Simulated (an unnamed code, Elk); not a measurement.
# Cost against accuracy in the optics of InF (model structure), part 2 of 2

Aim: to see which settings the spectrum of InF (model structure) depends on, and what each costs. The cell was made here by substitution or stacking, whether or not such a phase is known. It was built so: All Cl replaced by F and Tl replaced by In in the Cmcm structure of TlCl. The cell is first relaxed with the unnamed code.

Elk 11.2.3 (patched build); DFT, PBEsol, all-electron APW+lo, Dirac cores, scalar-relativistic bands, independent-particle optical response without local fields.

So far. Step 3 (Ground state): There are states at the Fermi level within the smearing, so the occupations stay smeared and the carriers get a Drude term. Step 5 (Broadening, 0.5 eV): The Drude plasma energy along the first axis goes from 4.33 to 4.71 eV.

## Step 7: Ground state for the next step

The next step needs wave functions with its own mesh, basis or number of states, so the ground state is restarted with them.

This step: DFT, PBEsol, all-electron APW+lo, Dirac cores, scalar-relativistic bands, ground state (Elk 11.2.3 (patched build)).

Input file elk.in:

```
tasks
  1
  120

xctype
  22

nempty
  14

lorbcnd
  .true.

rgkmax
  7.0

swidth
  0.0018375

maxscl
  100

epsengy
  1e-05

sppath
  './'

avec
  3.009615565988 -11.043307096177 0.000000000000
  3.009615565988 11.043307096177 0.000000000000
  0.000000000000 0.000000000000 7.471412159933

atoms
  2
  'In.in'
  2
  0.618460344200 0.381539655800 0.250000000000   0.000 0.000 0.000
  0.381539655800 0.618460344200 0.750000000000   0.000 0.000 0.000
  'F.in'
  2
  0.187489724300 0.812510275700 0.750000000000   0.000 0.000 0.000
  0.812510275700 0.187489724300 0.250000000000   0.000 0.000 0.000

ngridk
  4 4 3

vkloff
  0.0500 0.1500 0.2500
```

Run with:

```
$ OMP_NUM_THREADS=2 elk
```

Numbers of over 12 decimals in the logs are rounded to 6 here.

What it wrote:

```text
2
 (states/Hartree/unit cell)

Estimated indirect band gap :   0.1740154020E-02
 from k-point 6 to k-point 48
Estimated direct band gap   :   0.2084994993E-01
 at k-point 38

Charges :
 core                        :    64.00000000
 valence                     :    52.00000000
 interstitial                :    4.984591021
 muffin-tins (core leakage)
  species : 1 (In)
   atom 1                    :    46.81130943     (  0.4115434322E-03)
   atom 2                    :    46.81130943     (  0.4115434322E-03)
  species : 2 (F)
[...]
muffin-tins (core leakage)
  species : 1 (In)
[...]
species : 2 (F)
   atom 1                    :    8.698093143     ( -0.2886758206E-06)
   atom 2                    :    8.698093143     ( -0.2886758206E-06)
 total in muffin-tins        :    111.0191905
 total calculated charge     :    115.9992128
 total charge                :    116.0000000
 error                       :   0.7872283746E-03

┌──────────────────────────────┐
│ Self-consistent loop stopped │
└──────────────────────────────┘

Warning : core states of species 1 leak from the muffin-tin :   0.4114569426E-03

Wrote STATE.OUT
[key lines of the parts left out:]
total energy                :     -11960.447246472
```

Numbers from this step:

```
Fermi energy           : 4.327 eV
DOS at the Fermi level : 0.4291 states/eV/cell
```

## Step 8: Coarser mesh, 4×4×3

The spectrum is a sum over the zone, so the mesh is the first thing to converge.

This step: DFT, PBEsol, all-electron APW+lo, Dirac cores, scalar-relativistic bands, independent-particle optical response without local fields (Elk 11.2.3 (patched build)).

elk.in: that of step 7 with these lines changed.

```diff
@@ -1,4 +1,11 @@
 tasks
-  1
-  120
+  121
+
+optcomp
+  1 1
+  2 2
+  3 3
+
+intraband
+  .true.
 
@@ -17,9 +24,7 @@
 swidth
-  0.0018375
+  0.0110248
 
-maxscl
-  100
-
-epsengy
-  1e-05
+wplot
+  400 100 0
+  0.0 0.73499
```

Run with:

```
$ OMP_NUM_THREADS=2 elk
```

What it wrote:

```text
┌─────────────────────────────────┐
│ Elk code version 11.2.3 started │
└─────────────────────────────────┘

Info(readinput): the functional depends on the density's gradient
 muffin-tin radial points multiplied by    2.00000
 (not where nrmtscf is given)

┌────────────────────┐
│ Current task : 121 │
└────────────────────┘
Info(checkmt): changed muffin-tin radius of species 1 (In) from   2.6000 to   2.3942
Info(checkmt): changed muffin-tin radius of species 2 (F) from   2.0000 to   1.8417

Info(findsymcrys): atomic basis shift (lattice) :
  0.5000000000       0.000000000       0.000000000
See GEOMETRY.OUT for new atomic positions

Info(dielectric):
 dielectric tensor written to EPSILON_ij.OUT
 optical conductivity written to SIGMA_ij.OUT
 plasma frequency written to PLASMA_ij.OUT
 for components
  i = 1, j = 1
  i = 2, j = 2
  i = 3, j = 3

┌──────────────────┐
│ Elk code stopped │
└──────────────────┘
```

Numbers from this step:

- Drude plasma energy, first axis: 4.197 eV

The sum runs over mesh points 0.53 Å⁻¹ apart with no interpolation, so peaks are partly noise of the mesh, and the Drude plasma energy, a sum over the Fermi surface, isn't converged.

The Im ε, E ∥ x has structure finer than the step of the table below, so its rows give means over 0.5 eV, whole bins alone (the curve runs from 0.300 to 20.0 eV). Peaks (eV: height): base run 2.70: 12.0; coarser mesh, 4×4×3 2.70: 17.1.

The runs together, line E ∥ x. Im ε, E ∥ x against photon energy; means over each step:

| photon energy (eV) | base run | coarser mesh, 4×4×3 |
| --- | --- | --- |
| 1.0 | 28.6 | 29.7 |
| 1.5 | 11.0 | 10.2 |
| 2.0 | 8.75 | 10.2 |
| 2.5 | 10.9 | 14.2 |
| 3.0 | 9.20 | 11.9 |
| 3.5 | 6.16 | 3.83 |
| 4.0 | 2.97 | 1.88 |
| 4.5 | 1.72 | 1.37 |
| 5.0 | 1.83 | 1.54 |
| 5.5 | 2.06 | 2.35 |
| 6.0 | 1.84 | 2.22 |
| 6.5 | 2.00 | 1.83 |
| 7.0 | 2.07 | 1.98 |
| 7.5 | 1.78 | 1.75 |
| 8.0 | 1.49 | 1.55 |
| 8.5 | 1.52 | 1.58 |
| 9.0 | 1.64 | 1.53 |
| 9.5 | 1.48 | 1.60 |
| 10.0 | 1.41 | 1.34 |
| 10.5 | 1.27 | 1.13 |
| 11.0 | 0.991 | 1.01 |
| 11.5 | 0.948 | 0.999 |
| 12.0 | 0.981 | 1.05 |
| 12.5 | 0.868 | 0.858 |
| 13.0 | 0.730 | 0.671 |
| 13.5 | 0.646 | 0.608 |
| 14.0 | 0.689 | 0.698 |
| 14.5 | 0.818 | 0.861 |
| 15.0 | 0.911 | 0.939 |
| 15.5 | 1.02 | 1.07 |
| 16.0 | 1.05 | 1.05 |
| 16.5 | 0.952 | 0.918 |
| 17.0 | 0.793 | 0.730 |
| 17.5 | 0.705 | 0.686 |
| 18.0 | 0.716 | 0.695 |
| 18.5 | 0.696 | 0.743 |
| 19.0 | 0.615 | 0.655 |
| 19.5 | 0.611 | 0.541 |

The Drude plasma energy along the first axis goes from 4.33 to 4.20 eV.

## Step 9: Result

Missteps, static runs and runs along another axis are left out of this table.

The runs compared:

| no. | run | Drude plasma energy, first axis (eV) |
| --- | --- | --- |
| 1 | independent particles | 4.329 |
| 2 | broadening, 0.5 eV | 4.711 |
| 3 | coarser mesh, 4×4×3 | 4.197 |

## Step 10: Results

| Quantity | Value |
| --- | --- |
| Drude plasma energy, first axis | 4.33 eV |

What this shows: The Drude plasma energy along the first axis, missteps apart, moves most in “broadening, 0.5 eV” (+9 %) and “coarser mesh, 4×4×3” (-3 %). Along x the bare Drude plasma energy is 4.3 eV; Re ε first rises through zero at 2.19 eV, far lower, because interband transitions screen the carriers. Im ε is 9.2 there, so the loss peak at that energy is weak. Across the runs of step 9 the Drude plasma energy, first axis runs from 4.20 eV (coarser mesh, 4×4×3) to 4.71 eV (broadening, 0.5 eV). The carriers' damping of 0.3 eV is typed, not computed; at 0.8 eV the carriers give 22 % of Im ε along the first axis; the rest comes from the sum over bands, which at low energy also holds close bands and the noise of the mesh. Spin-orbit coupling is left out although heavy atoms are present. In the base run the sum runs over mesh points 0.32 Å⁻¹ apart with no interpolation, so peaks are partly noise of the mesh, and the Drude plasma energy, a sum over the Fermi surface, isn't converged. Besides steps told in other documents, this task had 1 step that the program refused or didn't finish; those not told in a step above aren't shown.

[Machine, clock and banner lines and Python warnings are left out of the logs.]

[Logs are printed without paths, hosts, clocks, repeated set-up lines and the standing remarks that a program may print on its own settings, such as how far it seeks lower states.]

[Hosts, paths, dates, database ids (printed as entryN), source tags and the programs' standing remarks are cut or masked in the printed files.]
